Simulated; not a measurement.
# Si3N4 (P6_3/m): S_N, q = +1

How does the lattice of Si3N4 (P6_3/m) respond to S_N at charge +1, and which states lie at the filling edge? The model is a cell of 126 host atoms with 1 N taken out and 1 S put in.

Method: plane-wave PAW DFT, PBEsol; relaxation and single points of a defect supercell at fixed charge in a uniform background.

### Step 1. The structure

The cell holds 126 atoms: 54 Si, 71 N and 1 S. Cell: a = 13.206 Å, b = 13.206 Å, c = 8.731 Å, α = 90.0°, β = 90.0°, γ = 120.0°. It derives from Si3N4 (space group P6_3/m). Nearest the centre at fractional (0.576, 0.453, 0.583): S83 at 0.00 Å, Si101 at 1.74 Å, Si59 at 1.74 Å, Si56 at 1.74 Å, N62 at 2.78 Å, N123 at 2.82 Å, N81 at 2.82 Å, N116 at 2.82 Å. The cell carries charge +1.

The host's dielectric constants go in as inputs: (4.29, 4.29, 4.37) for the electrons alone, (8.29, 8.29, 8.25) with the ions, from a response run on this crystal (DFPT, PBEsol) at that run's own cell.

The cell's shortest repeat is 8.7 Å.

### Step 2. Relaxing the atoms, PBEsol

Each atom starts 0.05 Å or so off its site in a random direction: a symmetric start keeps its symmetry, and would miss off-centre moves and Jahn–Teller distortions. Forces are taken at one point at (¼, ¼, ¼). The cell holds 1 electron fewer than the neutral one, with a uniform background that keeps it neutral on the whole.

File qp1.relax/input.yaml:

```yaml
crystal:
  lattice:
    - [11.43668588, 6.60297367, 0.0]
    - [-11.43668588, 6.60297367, 0.0]
    - [0.0, 0.0, 8.73076733]
  atoms:
    - { symbol: Si, position: [0.01950046, 0.80655545, 0.25] }
    - { symbol: Si, position: [0.3528338, 0.47322211, 0.25] }
    - { symbol: Si, position: [0.68616713, 0.13988878, 0.25] }
    - { symbol: Si, position: [0.21294502, 0.01950046, 0.08333333] }
    - { symbol: Si, position: [0.54627835, 0.68616713, 0.08333333] }
    - { symbol: Si, position: [0.87961168, 0.3528338, 0.08333333] }
    - { symbol: Si, position: [0.13988878, 0.45372165, 0.08333333] }
    - { symbol: Si, position: [0.47322211, 0.12038832, 0.08333333] }
    - { symbol: Si, position: [0.80655545, 0.78705498, 0.08333333] }
    - { symbol: Si, position: [0.19344455, 0.21294502, 0.25] }
    - { symbol: Si, position: [0.52677789, 0.87961168, 0.25] }
    - { symbol: Si, position: [0.86011122, 0.54627835, 0.25] }
    - { symbol: Si, position: [0.12038832, 0.6471662, 0.25] }
    - { symbol: Si, position: [0.45372165, 0.31383287, 0.25] }
    - { symbol: Si, position: [0.78705498, 0.98049954, 0.25] }
    - { symbol: Si, position: [0.31383287, 0.86011122, 0.08333333] }
    - { symbol: Si, position: [0.6471662, 0.52677789, 0.08333333] }
    - { symbol: Si, position: [0.98049954, 0.19344455, 0.08333333] }
    - { symbol: "N", position: [0.0, 0.66666667, 0.25] }
    - { symbol: "N", position: [0.33333333, 0.33333333, 0.25] }
    - { symbol: "N", position: [0.66666667, 0.0, 0.25] }
    - { symbol: "N", position: [0.0, 0.33333333, 0.08333333] }
    - { symbol: "N", position: [0.33333333, 0.0, 0.08333333] }
    - { symbol: "N", position: [0.66666667, 0.66666667, 0.08333333] }
    - { symbol: "N", position: [0.21345843, 0.45653274, 0.25] }
    - { symbol: "N", position: [0.54679176, 0.12319941, 0.25] }
    - { symbol: "N", position: [0.8801251, 0.78986608, 0.25] }
    - { symbol: "N", position: [0.09025902, 0.8801251, 0.08333333] }
    - { symbol: "N", position: [0.42359235, 0.54679176, 0.08333333] }
    - { symbol: "N", position: [0.75692569, 0.21345843, 0.08333333] }
    - { symbol: "N", position: [0.12319941, 0.57640765, 0.08333333] }
    - { symbol: "N", position: [0.45653274, 0.24307431, 0.08333333] }
    - { symbol: "N", position: [0.78986608, 0.90974098, 0.08333333] }
    - { symbol: "N", position: [0.21013392, 0.09025902, 0.25] }
    - { symbol: "N", position: [0.54346726, 0.75692569, 0.25] }
    - { symbol: "N", position: [0.87680059, 0.42359235, 0.25] }
    - { symbol: "N", position: [0.1198749, 0.21013392, 0.08333333] }
    - { symbol: "N", position: [0.45320824, 0.87680059, 0.08333333] }
    - { symbol: "N", position: [0.78654157, 0.54346726, 0.08333333] }
    - { symbol: "N", position: [0.24307431, 0.78654157, 0.25] }
    - { symbol: "N", position: [0.57640765, 0.45320824, 0.25] }
    - { symbol: "N", position: [0.90974098, 0.1198749, 0.25] }
    - { symbol: Si, position: [0.01950046, 0.80655545, 0.58333333] }
    - { symbol: Si, position: [0.3528338, 0.47322211, 0.58333333] }
    - { symbol: Si, position: [0.68616713, 0.13988878, 0.58333333] }
    - { symbol: Si, position: [0.21294502, 0.01950046, 0.41666667] }
    - { symbol: Si, position: [0.54627835, 0.68616713, 0.41666667] }
    - { symbol: Si, position: [0.87961168, 0.3528338, 0.41666667] }
    - { symbol: Si, position: [0.13988878, 0.45372165, 0.41666667] }
    - { symbol: Si, position: [0.47322211, 0.12038832, 0.41666667] }
    - { symbol: Si, position: [0.80655545, 0.78705498, 0.41666667] }
    - { symbol: Si, position: [0.19344455, 0.21294502, 0.58333333] }
    - { symbol: Si, position: [0.52677789, 0.87961168, 0.58333333] }
    - { symbol: Si, position: [0.86011122, 0.54627835, 0.58333333] }
    - { symbol: Si, position: [0.12038832, 0.6471662, 0.58333333] }
    - { symbol: Si, position: [0.45372165, 0.31383287, 0.58333333] }
    - { symbol: Si, position: [0.78705498, 0.98049954, 0.58333333] }
    - { symbol: Si, position: [0.31383287, 0.86011122, 0.41666667] }
    - { symbol: Si, position: [0.6471662, 0.52677789, 0.41666667] }
    - { symbol: Si, position: [0.98049954, 0.19344455, 0.41666667] }
    - { symbol: "N", position: [0.0, 0.66666667, 0.58333333] }
    - { symbol: "N", position: [0.33333333, 0.33333333, 0.58333333] }
    - { symbol: "N", position: [0.66666667, 0.0, 0.58333333] }
    - { symbol: "N", position: [0.0, 0.33333333, 0.41666667] }
    - { symbol: "N", position: [0.33333333, 0.0, 0.41666667] }
    - { symbol: "N", position: [0.66666667, 0.66666667, 0.41666667] }
    - { symbol: "N", position: [0.21345843, 0.45653274, 0.58333333] }
    - { symbol: "N", position: [0.54679176, 0.12319941, 0.58333333] }
    - { symbol: "N", position: [0.8801251, 0.78986608, 0.58333333] }
    - { symbol: "N", position: [0.09025902, 0.8801251, 0.41666667] }
    - { symbol: "N", position: [0.42359235, 0.54679176, 0.41666667] }
    - { symbol: "N", position: [0.75692569, 0.21345843, 0.41666667] }
    - { symbol: "N", position: [0.12319941, 0.57640765, 0.41666667] }
    - { symbol: "N", position: [0.45653274, 0.24307431, 0.41666667] }
    - { symbol: "N", position: [0.78986608, 0.90974098, 0.41666667] }
    - { symbol: "N", position: [0.21013392, 0.09025902, 0.58333333] }
    - { symbol: "N", position: [0.54346726, 0.75692569, 0.58333333] }
    - { symbol: "N", position: [0.87680059, 0.42359235, 0.58333333] }
    - { symbol: "N", position: [0.1198749, 0.21013392, 0.41666667] }
    - { symbol: "N", position: [0.45320824, 0.87680059, 0.41666667] }
    - { symbol: "N", position: [0.78654157, 0.54346726, 0.41666667] }
    - { symbol: "N", position: [0.24307431, 0.78654157, 0.58333333] }
    - { symbol: S, position: [0.57640765, 0.45320824, 0.58333333] }
    - { symbol: "N", position: [0.90974098, 0.1198749, 0.58333333] }
    - { symbol: Si, position: [0.01950046, 0.80655545, 0.91666667] }
    - { symbol: Si, position: [0.3528338, 0.47322211, 0.91666667] }
    - { symbol: Si, position: [0.68616713, 0.13988878, 0.91666667] }
    - { symbol: Si, position: [0.21294502, 0.01950046, 0.75] }
    - { symbol: Si, position: [0.54627835, 0.68616713, 0.75] }
    - { symbol: Si, position: [0.87961168, 0.3528338, 0.75] }
    - { symbol: Si, position: [0.13988878, 0.45372165, 0.75] }
    - { symbol: Si, position: [0.47322211, 0.12038832, 0.75] }
    - { symbol: Si, position: [0.80655545, 0.78705498, 0.75] }
    - { symbol: Si, position: [0.19344455, 0.21294502, 0.91666667] }
    - { symbol: Si, position: [0.52677789, 0.87961168, 0.91666667] }
    - { symbol: Si, position: [0.86011122, 0.54627835, 0.91666667] }
    - { symbol: Si, position: [0.12038832, 0.6471662, 0.91666667] }
    - { symbol: Si, position: [0.45372165, 0.31383287, 0.91666667] }
    - { symbol: Si, position: [0.78705498, 0.98049954, 0.91666667] }
    - { symbol: Si, position: [0.31383287, 0.86011122, 0.75] }
    - { symbol: Si, position: [0.6471662, 0.52677789, 0.75] }
    - { symbol: Si, position: [0.98049954, 0.19344455, 0.75] }
    - { symbol: "N", position: [0.0, 0.66666667, 0.91666667] }
    - { symbol: "N", position: [0.33333333, 0.33333333, 0.91666667] }
    - { symbol: "N", position: [0.66666667, 0.0, 0.91666667] }
    - { symbol: "N", position: [0.0, 0.33333333, 0.75] }
    - { symbol: "N", position: [0.33333333, 0.0, 0.75] }
    - { symbol: "N", position: [0.66666667, 0.66666667, 0.75] }
    - { symbol: "N", position: [0.21345843, 0.45653274, 0.91666667] }
    - { symbol: "N", position: [0.54679176, 0.12319941, 0.91666667] }
    - { symbol: "N", position: [0.8801251, 0.78986608, 0.91666667] }
    - { symbol: "N", position: [0.09025902, 0.8801251, 0.75] }
    - { symbol: "N", position: [0.42359235, 0.54679176, 0.75] }
    - { symbol: "N", position: [0.75692569, 0.21345843, 0.75] }
    - { symbol: "N", position: [0.12319941, 0.57640765, 0.75] }
    - { symbol: "N", position: [0.45653274, 0.24307431, 0.75] }
    - { symbol: "N", position: [0.78986608, 0.90974098, 0.75] }
    - { symbol: "N", position: [0.21013392, 0.09025902, 0.91666667] }
    - { symbol: "N", position: [0.54346726, 0.75692569, 0.91666667] }
    - { symbol: "N", position: [0.87680059, 0.42359235, 0.91666667] }
    - { symbol: "N", position: [0.1198749, 0.21013392, 0.75] }
    - { symbol: "N", position: [0.45320824, 0.87680059, 0.75] }
    - { symbol: "N", position: [0.78654157, 0.54346726, 0.75] }
    - { symbol: "N", position: [0.24307431, 0.78654157, 0.91666667] }
    - { symbol: "N", position: [0.57640765, 0.45320824, 0.91666667] }
    - { symbol: "N", position: [0.90974098, 0.1198749, 0.91666667] }
  host:
    repeats: [1, 1, 3]
    atoms:
      - { symbol: Si, position: [0.01950046, 0.80655545, 0.75] }
      - { symbol: Si, position: [0.3528338, 0.47322211, 0.75] }
      # ... 40 more atoms of the perfect host
total_charge: 1
basis:
  ecutwfc: 420
  xc_grid: 2
hamiltonian:
  xc: pbesol
  pseudopotentials: { kind: paw, paw: { folder: soft_1 }, xc_functional: pbe }
kpoints:
  mp_grid: { grid: [1, 1, 1], shift: [0.25, 0.25, 0.25] }
scf:
  occupations: { method: fixed }
  max_iter: 100
output:
  forces: true
  charged_corrections:
    epsilon: [4.29, 4.29, 4.37]
    static_epsilon: [8.29, 8.29, 8.25]
    defect_position: [0.576408, 0.453208, 0.583333]
relax:
  f_tol: 0.02
  max_steps: 80
  random_displacement: { amplitude: 0.05, seed: 8567 }
checkpoint:
  write: "../qp1.relax.run"
  compress: false
  write_wavefunctions: true
  write_every: 100000
```

Run with:

```sh
> dft run input.yaml --threads 8 --pin off --max-ram 22609MiB --backend cpu --events-out ev --progress --plain --runs-dir out
```

Numbers of over 12 decimals in the logs are rounded to 6 here.

Log:

```text
[... repeated set-up lines and file paths are left out, and long positions are rounded to six places ...]
Engine: dft, aarch64-unknown-linux-gnu
Pseudopotentials: kind: paw
Pseudopotential: Si, paw, valence charge 4, recommended cutoff 420 eV (normal), soft_1/Si.paw
Pseudopotential: N, paw, valence charge 5, recommended cutoff 420 eV (normal), soft_1/N.paw
Pseudopotential: S, paw, valence charge 6, recommended cutoff 420 eV (normal), soft_1/S.paw
Functional definition: PBEsol
  exchange = pbesol_x
  correlation = pbesol_c
Crystal: 126 atoms, lattice volume = 1318.628 Å³
Basis set: ecut = 420 eV, 25805 PW (Γ), exchange–correlation on 180×180×120 points (8 copies of the dense FFT grid, shifted against one another)
Bands: 414, of which v1, the nominal top of the filled ones, is band 288 counted from 1 (287 counted from 0)
Symmetry: 1 space group operations
k-points: 1
Non-local potential: Si, projectors of the file, l = 0: 2, l = 1: 2, l = 2: 1
Non-local potential: N, projectors of the file, l = 0: 2, l = 1: 2, l = 2: 1
Non-local potential: S, projectors of the file, l = 0: 2, l = 1: 2, l = 2: 1
PAW form: soft (Blöchl's): semilocal exchange-correlation on the pseudo side does not see the compensation charge
PAW frozen core: Si, regenerated for the run's functional, and the local potential with it (the file was generated under x = pbe(κ = 0.804, μ = 0.219515), c = pbe(β = 0.066725))
PAW frozen core: N, regenerated for the run's functional, and the local potential with it (the file was generated under x = pbe(κ = 0.804, μ = 0.219515), c = pbe(β = 0.066725))
PAW frozen core: S, regenerated for the run's functional, and the local potential with it (the file was generated under x = pbe(κ = 0.804, μ = 0.219515), c = pbe(β = 0.066725))
PAW one-centre angular grid: Si, 110 points (default); XC on 64 Gauss nodes
PAW one-centre angular grid: N, 110 points (default); XC on 64 Gauss nodes
PAW one-centre angular grid: S, 110 points (default); XC on 64 Gauss nodes
Initial density: superposition of atomic densities (chi_scale 0.1, normalization cell, long waves kept (reshape's long-wave potential 0.16 eV rms))
Initial wavefunctions: pseudopotential atomic-orbital guess
Functional: x = pbesol(κ = 0.804, μ = 0.123457), c = pbesol(β = 0.046)
SCF iter   1: F=—  HF=-61562.579829 eV  |F-HF|=—  |Δ(HF+E_count)|=         —  Δρ=1.49e-1  dr2=3.09e2  ethr=3.10e-3  ⟨swp⟩=7.0  Hψ=1575  notcnv=0  defer=124
preconditioner: auto → Resta (q_TF=auto, 2.377 Å⁻¹)  ε∞=3.6  [insulator: Δε(μ)=3.943 eV  Ē_g=15.340 eV  n_scr=282 (ndim 8)  ℏωp=24.5 eV  f_vac=0.009  ε∞_Penn≈3.6]
SCF iter   2: F=—  HF=-61468.595456 eV  |F-HF|=—  |Δ(HF+E_count)|=    9.40e1  Δρ=4.90e-2  dr2=1.82e1  ethr=3.10e-3  ⟨swp⟩=4.0  Hψ=1181  notcnv=0  defer=124
SCF iter   3: F=—  HF=-61465.063498 eV  |F-HF|=—  |Δ(HF+E_count)|=    3.53e0  Δρ=2.39e-2  dr2=4.31e0  ethr=3.10e-3  ⟨swp⟩=3.0  Hψ=426  notcnv=0  defer=124
SCF iter   4: F=—  HF=-61464.417153 eV  |F-HF|=—  |Δ(HF+E_count)|=   6.46e-1  Δρ=2.59e-3  dr2=8.69e-2  ethr=7.49e-4  ⟨swp⟩=2.0  Hψ=582  notcnv=0  defer=124
SCF iter   5: F=—  HF=-61464.446229 eV  |F-HF|=—  |Δ(HF+E_count)|=   2.91e-2  Δρ=1.45e-3  dr2=3.06e-2  ethr=1.51e-5  ⟨swp⟩=3.0  Hψ=584  notcnv=0  defer=124
SCF iter   6: F=—  HF=-61464.454145 eV  |F-HF|=—  |Δ(HF+E_count)|=   7.92e-3  Δρ=3.57e-4  dr2=2.42e-3  ethr=5.30e-6  ⟨swp⟩=3.0  Hψ=567  notcnv=0  defer=124
SCF iter   7: F=—  HF=-61464.455885 eV  |F-HF|=—  |Δ(HF+E_count)|=   1.74e-3  Δρ=1.34e-4  dr2=3.56e-4  ethr=4.20e-7  ⟨swp⟩=2.0  Hψ=701  notcnv=0  defer=124
SCF iter   8: F=—  HF=-61464.456425 eV  |F-HF|=—  |Δ(HF+E_count)|=   5.40e-4  Δρ=1.03e-4  dr2=1.44e-4  ethr=6.19e-8  ⟨swp⟩=2.0  Hψ=580  notcnv=0  defer=124
SCF iter   9: F=-61464.456448 eV  HF=-61464.456443 eV  |F-HF|=4.93e-6  |Δ(HF+E_count)|=   1.75e-5  Δρ=1.85e-5  dr2=4.82e-6  ethr=1.74e-9  ⟨swp⟩=3.0  Hψ=1573  notcnv=0
[...]
relax step  12: F+E_penalty+E_count = -61477.18145857 eV  Δ(F+E_penalty+E_count) = -3.877e-7 eV  max|allowed force component| = 4.661e-2 eV/Å  Δτ_max = 0.0000 Å  (6 SCF iters, accepted)
relax step  14: F+E_penalty+E_count = -61477.18166173 eV  Δ(F+E_penalty+E_count) = -2.032e-4 eV  max|allowed force component| = 1.314e-2 eV/Å  Δτ_max = 0.0040 Å  (5 SCF iters, accepted)
NSCF: frozen V_eff on 1 k-points
[...]
SCF converged after 5 iterations
Free energy (F): -61477.181662 eV
Harris-Foulkes:  -61477.181662 eV  (|F-HF|=1.54e-8)
Internal energy: -61477.181662 eV  (E = F + TS)
E sigma→0 (E₀):  -61477.181662 eV
Fermi energy:    7.980057 eV
--- Per-component energies (eV) ---
  E_band       = 523.495969
  E_kinetic    = 11928.113058
  E_local      = -18151.213782  (includes V_loc(G=0)·N_el)
  E_nonlocal   = 3671.834086
  E_hartree    = 6398.389151
  E_xc         = -7399.465815
  E_vxc        = -8134.576439  (∫ρ·V_xc dr)
  E_paw        = -36264.145856  (= ΣΔE_a)
  E_vpaw       = -1587.493963  (= ΣTr[D̂ρ^β])
  E_aug_tail   = 0.063686  (compensation charges beyond the density's cutoff)
  E_ewald      = -21664.517434
  E_core_change = 3.761243  (= ΣΔE_core)
  E_smearing   = -0.000000  (= −TS)
  E_closure    = -0.000000  (closes the sum)
  E_deformation_potential = 16.370534  (in the stress; not in F)
  Σ components = -61477.181662   (vs F -61477.181662, Δ=0.00e0)
--- Forces (eV/Å), atoms counted from 1 ---
  atom   1  Si     0.00017102    -0.00087676    -0.00125727
  atom   2  Si     0.00016686     0.00153617    -0.00082903
  [... 53 atoms left out ...]
  atom  56  Si     0.00284159     0.00385390     0.00002254
  [... 2 atoms left out ...]
  atom  59  Si    -0.00278777    -0.00435341     0.00497182
  [... 2 atoms left out ...]
  atom  62  N      0.00188040     0.00313839     0.00011275
  [... 11 atoms left out ...]
  atom  74  N     -0.00192147    -0.00172232     0.00199375
  [... 6 atoms left out ...]
  atom  81  N      0.00174193    -0.00210706     0.00289666
  [... 1 atom left out ...]
  atom  83  S     -0.00150535     0.01314380    -0.00072977
  [... 17 atoms left out ...]
  atom 101  Si    -0.00291916    -0.00431087    -0.00460912
  [... 6 atoms left out ...]
  atom 108  N      0.00045179    -0.00311908    -0.00154559
  [... 7 atoms left out ...]
  atom 116  N     -0.00187155    -0.00188435    -0.00165508
  [... 6 atoms left out ...]
  atom 123  N      0.00168136    -0.00246343    -0.00327668
  [... 3 atoms left out ...]
  max |Σ_I F_I| component: 1.30e-4 eV/Å
--- Charged-cell corrections in eV (Makov–Payne, q = +1.000 e, ε = [8.290, 8.290, 8.250]) ---
  F (periodic)     = -61477.181662  (uncorrected; the corrections below are reported, never added to it)
  E_corr1          = +0.218289  (monopole, q²α_M/2ε̄L, of the cell on which ε is isotropic)
  F Makov-Payne    = -61476.963372  (F + E_corr1; no measured alignment; for a localised charge, not one spread in a band: unchecked)
  no potential alignment in this run, which stands beside a crystal: run the host's input off dft write-host-input, and read the two finished runs by dft place-levels (neither reads a slab, a wire or a sheet, whose cell leaves a vacuum)
--- Band table (eV) ---
  k-point 0: bands = ["-9.8579", "-9.6560", "-9.5584", "-9.2220", [... 406 left out ...] "17.1688", "17.2029", "17.2230", "17.2606"]
--- Relaxed structure (14 steps of the walk, 12 accepted, 0 SCFs on fresh bases) ---
  F+E_penalty+E_count = -61477.18166173 eV   max|allowed force component| = 1.314e-2 eV/Å
  atoms:
    - { symbol: Si, position: [0.021607, 0.810043, 0.250021] }
    - { symbol: Si, position: [0.352594, 0.473114, 0.249898] }
    [... 53 atoms left out ...]
    - { symbol: Si, position: [0.398295, 0.259595, 0.583137] }
    [... 2 atoms left out ...]
    - { symbol: Si, position: [0.656341, 0.535229, 0.400093] }
    [... 2 atoms left out ...]
    - { symbol: N, position: [0.320645, 0.329658, 0.583163] }
    [... 11 atoms left out ...]
    - { symbol: N, position: [0.442163, 0.229449, 0.410091] }
    [... 6 atoms left out ...]
    - { symbol: N, position: [0.794598, 0.553345, 0.412896] }
    [... 1 atom left out ...]
    - { symbol: S, position: [0.580072, 0.419836, 0.583134] }
    [... 17 atoms left out ...]
    - { symbol: Si, position: [0.656343, 0.535233, 0.766160] }
    [... 6 atoms left out ...]
    - { symbol: N, position: [0.668225, 0.669544, 0.750700] }
    [... 7 atoms left out ...]
    - { symbol: N, position: [0.442152, 0.229444, 0.756181] }
    [... 6 atoms left out ...]
    - { symbol: N, position: [0.794605, 0.553362, 0.753376] }
    [... 3 atoms left out ...]
```

The job ended after 3.3 min (8 threads of Arm Neoverse V2, shared host; peak memory 3.1 GiB; 25 min of CPU time).

The steps of the relaxation:

```csv
step,energy less that of the first step (eV),largest force component (eV/Å)
1,0.0000,18.1739
2,-8.7231,6.2547
3,-12.3321,1.6176
4,-12.5766,0.3781
5,-12.6648,0.3077
6,-12.7132,0.1423
7,-12.7192,0.1288
8,-12.7210,0.0953
9,-12.7241,0.0587
10,-12.7250,0.0466
11,-12.7249,0.0365
12,-12.7250,0.0466
13,-12.7249,0.0363
14,-12.7252,0.0131
```

Relaxation steps 11, 13 were tried and not accepted.

The atoms that moved most (Å, from the sites as typed, ahead of the random displacement, the mean shift of all atoms taken out):

```csv
atom,dx,dy,dz,length
Si56,-0.012,-0.725,0.000,0.725
S83,0.425,-0.197,0.000,0.468
N76,0.057,0.235,0.000,0.242
N116,-0.007,-0.186,0.056,0.194
N74,-0.007,-0.185,-0.056,0.194
Si59,0.010,0.116,-0.143,0.184
Si101,0.010,0.116,0.143,0.184
Si52,-0.122,-0.089,0.000,0.151
```

The largest force component ends at 0.0131 eV/Å, within the tolerance of 0.02 eV/Å. The energy fell by 12.73 eV, counted from the randomly displaced start.

Neighbours of S83 at the end:

```csv
atom,distance (Å)
Si101,2.087
Si59,2.087
Si56,2.272
N74,2.710
N116,2.710
N81,2.889
N123,2.890
N125,2.969
N41,2.969
N62,3.013
```

[end of part 1 of 2]

[Logs are printed without paths, hosts, clocks, repeated set-up lines and the standing remarks that a program may print on its own settings, such as how far it seeks lower states.]

[Hosts, paths, dates, database ids (printed as entryN), source tags and the programs' standing remarks are cut or masked in the printed files.]

[A defect's name tells the site on which it was built; relaxed atoms can leave that site.]

[For some hosts the program warned that the k-mesh of the response run may be too coarse for force constants and the static dielectric constant; such warnings are not shown here.]
